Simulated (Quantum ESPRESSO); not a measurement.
# CeAs: parallel and opposed starts, part 2 of 2

Wanted: the moments of CeAs and the energy of each order that was tried.

Quantum ESPRESSO 7.5; PBE with U = 6 eV on Ce f (atomic projectors); plane waves with SSSP 1.3 efficiency PBE potentials, no spin-orbit coupling.

So far, absolute magnetization (μB): step 2 (run 1 (ferro +)) 0.835.

**3. Start 2: antiferro q=(0,1/2,1/2) +−**

This order needs a doubled cell of 4 atoms. The wavevector q is in fractions of the reciprocal vectors of the crystal's primitive cell, as the cells of these inputs are built from it; moments change sign between cells as cos(2π q·R).

Contents of pw.in:

```
&CONTROL
  calculation = 'scf'
  prefix = 'pwscf'
  outdir = './tmp'
  pseudo_dir = './pseudo'
  disk_io = 'nowf'
/
&SYSTEM
  ibrav = 0
  celldm(1) = 8
  nat = 4
  ntyp = 3
  ecutwfc = 75
  ecutrho = 600
  nbnd = 25
  occupations = 'smearing'
  smearing = 'fd'
  degauss = 0.00734986
  nspin = 2
  starting_magnetization(1) = 0.0833
  starting_magnetization(2) = -0.0833
  starting_magnetization(3) = 0
/
&ELECTRONS
  conv_thr = 8d-09
  electron_maxstep = 150
  mixing_beta = 0.3
/
ATOMIC_SPECIES
Ce1   140.1160 Ce.paw.z_12.atompaw.wentzcovitch.v1.2.upf
Ce2   140.1160 Ce.paw.z_12.atompaw.wentzcovitch.v1.2.upf
As     74.9216 As.pbe-n-rrkjus_psl.0.2.UPF
CELL_PARAMETERS alat
   0.0000000000000    0.7157337697020    0.7157337697020
   1.4314675394040    0.0000000000000    1.4314675394040
   1.4314675394040    0.7157337697020    0.7157337697020
ATOMIC_POSITIONS crystal
Ce1     0.0000000000    0.0000000000    0.0000000000
Ce2     0.0000000000    0.5000000000    0.0000000000
As      0.5000000000    0.0000000000    0.5000000000
As      0.5000000000    0.5000000000    0.5000000000
K_POINTS automatic
8 4 8 0 0 0
HUBBARD {atomic}
U Ce1-4f 6.0000
U Ce2-4f 6.0000
```

Started as:

```sh
$ OMP_NUM_THREADS=1 mpirun -n 4 pw.x -nk 4 -in pw.in > pw.out
```

What it wrote:

```text
[banner, memory and clock lines left out]
Program PWSCF v.7.5 starts

     file Ce.paw.z_12.atompaw.wentzcovitch.v1.2.upf: wavefunction(s)  6S 0P 5D 0D 4F 0F renormalized
     file Ce.paw.z_12.atompaw.wentzcovitch.v1.2.upf: wavefunction(s)  6S 0P 5D 0D 4F 0F renormalized
     Message from routine setup:
     using ibrav=0 with symmetry is DISCOURAGED, use correct ibrav instead

     bravais-lattice index     =            0
     lattice parameter (alat)  =       8.0000  a.u.
     unit-cell volume          =     750.9041 (a.u.)^3
     number of atoms/cell      =            4
     number of atomic types    =            3
     number of electrons       =        34.00
     number of Kohn-Sham states=           25
     kinetic-energy cutoff     =      75.0000  Ry
     charge density cutoff     =     600.0000  Ry
     scf convergence threshold =      8.0E-09
     mixing beta               =       0.3000
     number of iterations used =            8  plain     mixing
     Exchange-correlation= PBE
                           (   1   4   3   4   0   0   0)
     Hubbard projectors: atomic
     Hubbard parameters of DFT+U (Dudarev formulation) in eV:
     U(Ce1-4f) =  6.0000
     U(Ce2-4f) =  6.0000

     Internal variables: lda_plus_u =T, lda_plus_u_kind = 0

     Internal variables: orbital_resolved =F, hub_pot_fix =F, apply_U = F

     celldm(1)=   8.000000  celldm(2)=   0.000000  celldm(3)=   0.000000
     celldm(4)=   0.000000  celldm(5)=   0.000000  celldm(6)=   0.000000

     crystal axes: (cart. coord. in units of alat)
               a(1) = (   0.000000   0.715734   0.715734 )
               a(2) = (   1.431468   0.000000   1.431468 )
               a(3) = (   1.431468   0.715734   0.715734 )

     reciprocal axes: (cart. coord. in units 2 pi/alat)
               b(1) = ( -0.698584  0.698584  0.698584 )
               b(2) = (  0.000000 -0.698584  0.698584 )
               b(3) = (  0.698584  0.698584 -0.698584 )

     PseudoPot. # 1 for Ce read from file:
     Ce.paw.z_12.atompaw.wentzcovitch.v1.2.upf
     Pseudo is Projector augmented-wave + core cor, Zval = 12.0

     PseudoPot. # 2 for Ce read from file:
     Ce.paw.z_12.atompaw.wentzcovitch.v1.2.upf
     Pseudo is Projector augmented-wave + core cor, Zval = 12.0

     PseudoPot. # 3 for As read from file:
     As.pbe-n-rrkjus_psl.0.2.UPF
     Pseudo is Ultrasoft + core correction, Zval =  5.0

     atomic species   valence    mass     pseudopotential
     Ce1              12.00   140.11600     Ce( 1.00)
     Ce2              12.00   140.11600     Ce( 1.00)
     As                5.00    74.92160     As( 1.00)

     Starting magnetic structure
     atomic species   magnetization
     Ce1             0.083
     Ce2            -0.083
     As              0.000

     16 Sym. Ops., with inversion, found

   Cartesian axes

     site n.     atom                  positions (alat units)
         1        Ce1    tau(   1) = (   0.0000000   0.0000000   0.0000000  )
         2        Ce2    tau(   2) = (   0.7157338   0.0000000   0.7157338  )
         3        As     tau(   3) = (   0.7157338   0.7157338   0.7157338  )
         4        As     tau(   4) = (   1.4314675   0.7157338   1.4314675  )

     number of k points=    39  Fermi-Dirac smearing, width (Ry)=  0.0073
                       cart. coord. in units 2pi/alat
        k(    1) = (   0.0000000   0.0000000   0.0000000), wk =   0.0039062
        k(    2) = (   0.0873230   0.0873230  -0.0873230), wk =   0.0312500
        k(    3) = (   0.1746459   0.1746459  -0.1746459), wk =   0.0312500
        k(    4) = (   0.2619689   0.2619689  -0.2619689), wk =   0.0312500
        k(    5) = (  -0.3492919  -0.3492919   0.3492919), wk =   0.0078125
        [... 34 further k-points ...]

     Dense  grid:   186405 G-vectors     FFT dimensions: (  64, 128, 120)

     Smooth grid:    65995 G-vectors     FFT dimensions: (  45,  90,  80)

     Generating pointlists ...
     new r_m :   0.2952 (alat units)  2.3619 (a.u.) for type    1
     new r_m :   0.2952 (alat units)  2.3619 (a.u.) for type    2
     new r_m :   0.2952 (alat units)  2.3619 (a.u.) for type    3

     Initial potential from superposition of free atoms

     starting charge      33.9855, renormalised to      34.0000

     STARTING HUBBARD OCCUPATIONS:

     =================== HUBBARD OCCUPATIONS ===================
     ------------------------ ATOM    1 ------------------------
     Tr[ns(  1)] (up, down, total) =   1.00000  0.00000  1.00000
     Atomic magnetic moment for atom   1 =   1.00000
     [... lines left out ...]
     ------------------------ ATOM    2 ------------------------
     Tr[ns(  2)] (up, down, total) =   0.00000  1.00000  1.00000
     Atomic magnetic moment for atom   2 =  -1.00000
     [... lines left out ...]
     Number of occupied Hubbard levels =    2.0000

     Atomic wfc used for Hubbard projectors are NOT orthogonalized

     Starting wfcs are   72 randomized atomic wfcs
     Checking if some PAW data can be deallocated...

     Self-consistent Calculation

     iteration #  1     ecut=    75.00 Ry     beta= 0.30
     Davidson diagonalization with overlap
     ethr =  1.00E-02,  avg # of iterations =  2.6

     =================== HUBBARD OCCUPATIONS ===================
     ------------------------ ATOM    1 ------------------------
     Tr[ns(  1)] (up, down, total) =   0.88525  1.28375  2.16900
     Atomic magnetic moment for atom   1 =  -0.39850
     [... lines left out ...]
     ------------------------ ATOM    2 ------------------------
     Tr[ns(  2)] (up, down, total) =   0.07891  0.07106  0.14996
     Atomic magnetic moment for atom   2 =   0.00785
     [... lines left out ...]
     Number of occupied Hubbard levels =    2.3190

     total energy              =    -997.60520928 Ry
     estimated scf accuracy    <       1.49176326 Ry

     total magnetization       =    -0.19 Bohr mag/cell
     absolute magnetization    =     1.07 Bohr mag/cell

     iteration #  2     ecut=    75.00 Ry     beta= 0.30
     Davidson diagonalization with overlap
     ethr =  4.39E-03,  avg # of iterations =  8.6

     total energy              =    -998.06105130 Ry
     estimated scf accuracy    <       8.74651076 Ry

     total magnetization       =     2.59 Bohr mag/cell
     absolute magnetization    =     3.02 Bohr mag/cell

     [... further iterations left out ...]

     iteration # 36     ecut=    75.00 Ry     beta= 0.30
     Davidson diagonalization with overlap
     ethr =  2.19E-10,  avg # of iterations =  6.6

     negative rho (up, down):  0.000E+00 8.593E-03

     total energy              =   -1000.67019194 Ry
     estimated scf accuracy    <       0.00000003 Ry

     total magnetization       =     1.91 Bohr mag/cell
     absolute magnetization    =     2.10 Bohr mag/cell

     iteration # 37     ecut=    75.00 Ry     beta= 0.30
     Davidson diagonalization with overlap
     ethr =  9.62E-11,  avg # of iterations =  3.1

     negative rho (up, down):  0.000E+00 8.592E-03

     Magnetic moment per site  (integrated on atomic sphere of radius R)
     atom   1 (R=0.295)  charge=  9.1539  magn=  0.9742
     atom   2 (R=0.295)  charge=  9.1289  magn=  0.9073
     atom   3 (R=0.295)  charge=  4.1432  magn= -0.0366
     atom   4 (R=0.295)  charge=  4.1430  magn= -0.0422

     End of self-consistent calculation

     =================== HUBBARD OCCUPATIONS ===================
     ------------------------ ATOM    1 ------------------------
     Tr[ns(  1)] (up, down, total) =   1.03011  0.05044  1.08055
     Atomic magnetic moment for atom   1 =   0.97967
     [... lines left out ...]
     ------------------------ ATOM    2 ------------------------
     Tr[ns(  2)] (up, down, total) =   0.98707  0.05420  1.04127
     Atomic magnetic moment for atom   2 =   0.93287
     [... lines left out ...]
     Number of occupied Hubbard levels =    2.1218

     [... lines left out ...]
     the Fermi energy is     9.8639 ev

!    total energy              =   -1000.67019197 Ry
     estimated scf accuracy    <          2.7E-09 Ry
     smearing contrib. (-TS)   =      -0.01024843 Ry
     internal energy E=F+TS    =   -1000.65994354 Ry

     The total energy is F=E-TS. E is the sum of the following terms:
     one-electron contribution =     -12.14938443 Ry
     hartree contribution      =      25.24540030 Ry
     xc contribution           =     -46.05170545 Ry
     ewald contribution        =    -158.16105007 Ry
     Hubbard energy            =       0.15291468 Ry
     one-center paw contrib.   =    -809.69611856 Ry

     total magnetization       =     1.91 Bohr mag/cell
     absolute magnetization    =     2.10 Bohr mag/cell

     convergence has been achieved in  37 iterations
```

Wall time 14 min (4 MPI ranks of Arm Neoverse V1, shared host); peak memory 2.9 GiB.

Spin moment in the atom's sphere by atom:

| atom | spin moment in the atom's sphere (μB) |
| --- | --- |
| Ce1 | 0.974 |
| Ce2 | 0.907 |
| As3 | -0.037 |
| As4 | -0.042 |

This step gave:

* smearing term TS: 0.1394 eV
* magnetization: 1.91 μB
* absolute magnetization: 2.103 μB
* final state: ferromagnetic

The typed signs were not kept.

**4. Start 3: antiferro q=(0,0,1/2) +−**

This order needs a doubled cell of 4 atoms.

pw.in: that of step 3 with these lines changed.

```diff
@@ -34,11 +34,11 @@
    0.0000000000000    0.7157337697020    0.7157337697020
-   1.4314675394040    0.0000000000000    1.4314675394040
-   1.4314675394040    0.7157337697020    0.7157337697020
+   0.7157337697020    0.0000000000000    0.7157337697020
+   1.4314675394040    1.4314675394040    0.0000000000000
 ATOMIC_POSITIONS crystal
 Ce1     0.0000000000    0.0000000000    0.0000000000
-Ce2     0.0000000000    0.5000000000    0.0000000000
-As      0.5000000000    0.0000000000    0.5000000000
-As      0.5000000000    0.5000000000    0.5000000000
+Ce2     0.0000000000    0.0000000000    0.5000000000
+As      0.5000000000    0.5000000000    0.2500000000
+As      0.5000000000    0.5000000000    0.7500000000
 K_POINTS automatic
-8 4 8 0 0 0
+8 8 4 0 0 0
 HUBBARD {atomic}
```

What it wrote:

```text
     [... lines left out ...]
Program PWSCF v.7.5 starts
     [... lines left out ...]
     number of atoms/cell      =            4
     [... lines left out ...]
     number of electrons       =        34.00
     number of Kohn-Sham states=           25
     kinetic-energy cutoff     =      75.0000  Ry
     charge density cutoff     =     600.0000  Ry
     scf convergence threshold =      8.0E-09
     [... lines left out ...]
     12 Sym. Ops., with inversion, found
     [... lines left out ...]
     number of k points=    35  Fermi-Dirac smearing, width (Ry)=  0.0073
     [... lines left out ...]
     iteration #150     ecut=    75.00 Ry     beta= 0.30
     [... lines left out ...]
     estimated scf accuracy    <       0.46174175 Ry
     total magnetization       =     1.10 Bohr mag/cell
     absolute magnetization    =     2.23 Bohr mag/cell
     [... lines left out ...]
     convergence NOT achieved after 150 iterations: stopping
[key lines of the parts left out:]
total energy              =   -1000.58251602 Ry
```

Wall time 44 min (4 MPI ranks); peak memory 2.7 GiB.

Residual by cycle:

cycle, log10 residual and a bar from the least value:
```
        1        1.2 ##############################
       15        1.2 ##############################
       28       -1.1 ##########
       42       -1.7 #####
       55        0.1 ####################
       69       -2.3 
       82        0.3 #######################
       96        0.1 ####################
      109        0.2 #####################
      123       -0.2 ##################
      136        0.3 #######################
      150        0.8 ###########################
```

No converged result was reached; the numbers in the log don't describe the system.

After 150 cycles the residual stands at 6.3, against 0.81 at cycle 76 and a least value of 0.0044. The cap of 150 cycles in the input ended the loop.

**5. Run 4 (no spin polarisation)**

Contents of pw.in:

```
&CONTROL
  calculation = 'scf'
  prefix = 'pwscf'
  outdir = './tmp'
  pseudo_dir = './pseudo'
  disk_io = 'nowf'
/
&SYSTEM
  ibrav = 0
  celldm(1) = 8
  nat = 2
  ntyp = 2
  ecutwfc = 75
  ecutrho = 600
  nbnd = 15
  occupations = 'smearing'
  smearing = 'fd'
  degauss = 0.00734986
/
&ELECTRONS
  conv_thr = 4d-09
  electron_maxstep = 150
  mixing_beta = 0.3
/
ATOMIC_SPECIES
Ce    140.1160 Ce.paw.z_12.atompaw.wentzcovitch.v1.2.upf
As     74.9216 As.pbe-n-rrkjus_psl.0.2.UPF
CELL_PARAMETERS alat
   0.0000000000000    0.7157337697020    0.7157337697020
   0.7157337697020    0.0000000000000    0.7157337697020
   0.7157337697020    0.7157337697020    0.0000000000000
ATOMIC_POSITIONS crystal
Ce      0.0000000000    0.0000000000    0.0000000000
As      0.5000000000    0.5000000000    0.5000000000
K_POINTS automatic
8 8 8 0 0 0
HUBBARD {atomic}
U Ce-4f 6.0000
```

What it wrote:

```text
     [... lines left out ...]
Program PWSCF v.7.5 starts
     [... lines left out ...]
     number of atoms/cell      =            2
     [... lines left out ...]
     number of electrons       =        17.00
     number of Kohn-Sham states=           15
     kinetic-energy cutoff     =      75.0000  Ry
     charge density cutoff     =     600.0000  Ry
     scf convergence threshold =      4.0E-09
     [... lines left out ...]
     48 Sym. Ops., with inversion, found
     [... lines left out ...]
     number of k points=    29  Fermi-Dirac smearing, width (Ry)=  0.0073
     [... lines left out ...]
     iteration # 33     ecut=    75.00 Ry     beta= 0.30
     [... lines left out ...]
     Tr[ns(  1)] =   0.84017
     [... lines left out ...]
     the Fermi energy is    10.3948 ev
!    total energy              =    -500.25010612 Ry
     estimated scf accuracy    <          7.3E-10 Ry
     smearing contrib. (-TS)   =      -0.01336276 Ry
     [... lines left out ...]
     convergence has been achieved in  33 iterations
```

Wall time 67 s (4 MPI ranks); peak memory 1.2 GiB; 4.5 min of CPU time.

Read from the output:

| Property | Result |
| --- | --- |
| smearing term TS | 0.1818 eV |
| final state | non-magnetic (no spin polarisation) |

**6. A faulty input**

As a test, an input with a fault in it is run.

Contents of pw.in:

```
&CONTROL
  calculation = 'scf'
  prefix = 'pwscf'
  outdir = './tmp'
  pseudo_dir = './pseudo'
  disk_io = 'nowf'
/
&SYSTEM
  ibrav = 0
  nat = 2
  ntyp = 2
  ecutwfc = 75
  ecutrho = 600
  nbnd = 15
  occupations = 'smearing'
  smearing = 'fd'
  degauss = 0.00734986
  nspin = 2
  starting_magnetization(1) = 0.0833
  starting_magnetization(2) = 0
/
&ELECTRONS
  conv_thr = 4d-09
  electron_maxstep = 100
  mixing_beta = 0.003
  mixing_ndim = 1
/
ATOMIC_SPECIES
Ce    140.1160 Ce.paw.z_12.atompaw.wentzcovitch.v1.2.upf
As     74.9216 As.pbe-n-rrkjus_psl.0.2.UPF
CELL_PARAMETERS angstrom
   0.0000000000    3.0300000000    3.0300000000
   3.0300000000    0.0000000000    3.0300000000
   3.0300000000    3.0300000000    0.0000000000
ATOMIC_POSITIONS crystal
Ce      0.0000000000    0.0000000000    0.0000000000
As      0.5000000000    0.5000000000    0.5000000000
K_POINTS automatic
8 8 8 0 0 0
HUBBARD {atomic}
U Ce-4f 6.0000
```

What it wrote:

```text
     [... lines left out ...]
Program PWSCF v.7.5 starts
     [... lines left out ...]
     number of atoms/cell      =            2
     [... lines left out ...]
     number of electrons       =        17.00
     number of Kohn-Sham states=           15
     kinetic-energy cutoff     =      75.0000  Ry
     charge density cutoff     =     600.0000  Ry
     scf convergence threshold =      4.0E-09
     [... lines left out ...]
     48 Sym. Ops., with inversion, found
     [... lines left out ...]
     number of k points=    29  Fermi-Dirac smearing, width (Ry)=  0.0073
     [... lines left out ...]
     iteration # 74     ecut=    75.00 Ry     beta= 0.00
     [... lines left out ...]
[key lines of the parts left out:]
total energy              =    -500.26290394 Ry
total magnetization       =     0.74 Bohr mag/cell
```

Run time: 4 min. Hardware: 4 MPI ranks; peak memory 1.3 GiB.

Residual by cycle:

cycle, log10 residual and a bar from the least value:
```
        1        0.8 ##############################
        8        0.2 ####################
       14       -0.5 ########
       21       -0.6 #######
       27       -0.6 ######
       34       -0.3 ###########
       40       -0.7 ######
       47       -0.7 #####
       53       -0.7 #####
       60       -0.9 ##
       66       -1.0 #
       73       -1.0
```

The run was cut off at its time limit.

After 73 cycles the residual stands at 0.099.

The fault put into the input: mixing far too weak.

**7. The states side by side**

An order is kept where moments of 0.15 μB or more survive with the typed signs; meshes match where a doubled cell samples the same k points as the first cell.

Orders:

| start | final state | typed order kept | energy over the lowest (meV a seeded atom) | largest site moment (μB) | net moment (μB a cell of the first run) | mesh matched | CPU time (s) |
| --- | --- | --- | --- | --- | --- | --- | --- |
| ferro + | ferromagnetic | yes | 994.2 | 0.743 | 0.7706 | yes | 356.4 |
| antiferro q=(0,1/2,1/2) +- | ferromagnetic | no | 0 | 0.9742 | 0.9549 | yes | 3258 |
| no spin polarisation | non-magnetic | - | 1156 | 0 | 0 | yes | 267.5 |

**8. Fillings of the first corrected shells**

| start | type | spin | occupation numbers |
| --- | --- | --- | --- |
| ferro + | Ce | up | 0.007 0.007 0.007 0.197 0.208 0.208 0.208 |
| ferro + | Ce | down | 0.001 0.007 0.007 0.007 0.016 0.016 0.016 |
| antiferro q=(0,1/2,1/2) +- | Ce1 | up | 0.001 0.005 0.005 0.006 0.012 0.012 0.990 |
| antiferro q=(0,1/2,1/2) +- | Ce1 | down | 0.001 0.005 0.005 0.005 0.011 0.012 0.012 |
| antiferro q=(0,1/2,1/2) +- | Ce2 | up | 0.001 0.005 0.012 0.012 0.012 0.472 0.472 |
| antiferro q=(0,1/2,1/2) +- | Ce2 | down | 0.001 0.005 0.005 0.005 0.013 0.013 0.013 |

**9. What came out**

* moments, largest by run: 0.743, 0.974, 0 μB
* spread of the energies of the runs with moments: 994 meV a seeded atom

**Reading.** Under a U these runs seem to end in unlike orbital states: the fillings of their corrected shells differ, or their energies lie too far apart for exchange alone. The differences are then no exchange energies, and the ranking says little of the magnetic order. Seeding all runs from one set of occupation matrices is the usual remedy. Open 4f shells have many stationary orbital fillings, so the state need not be the lowest, and spin-only moments miss the orbital part. Energies are free energies at an electronic temperature of 1160 K, which lowers moments and differences where the moments are itinerant. Degenerate orbitals of a corrected shell are partly filled. Whether a state of lower symmetry lies under this one was not tested; under a U it often does.

[Logs and program files are shortened in this print: banners, set-up blocks, solver, clock and traceback lines can be left out without a mark of their own.]

[Logs are printed without paths, hosts, clocks, repeated set-up lines and the standing remarks that a program may print on its own settings, such as how far it seeks lower states.]

[Hosts, paths, dates, database ids (printed as entryN), source tags and the programs' standing remarks are cut or masked in the printed files.]

[Where a cell is said to come from a database of computed structures, the database is the Materials Project.]
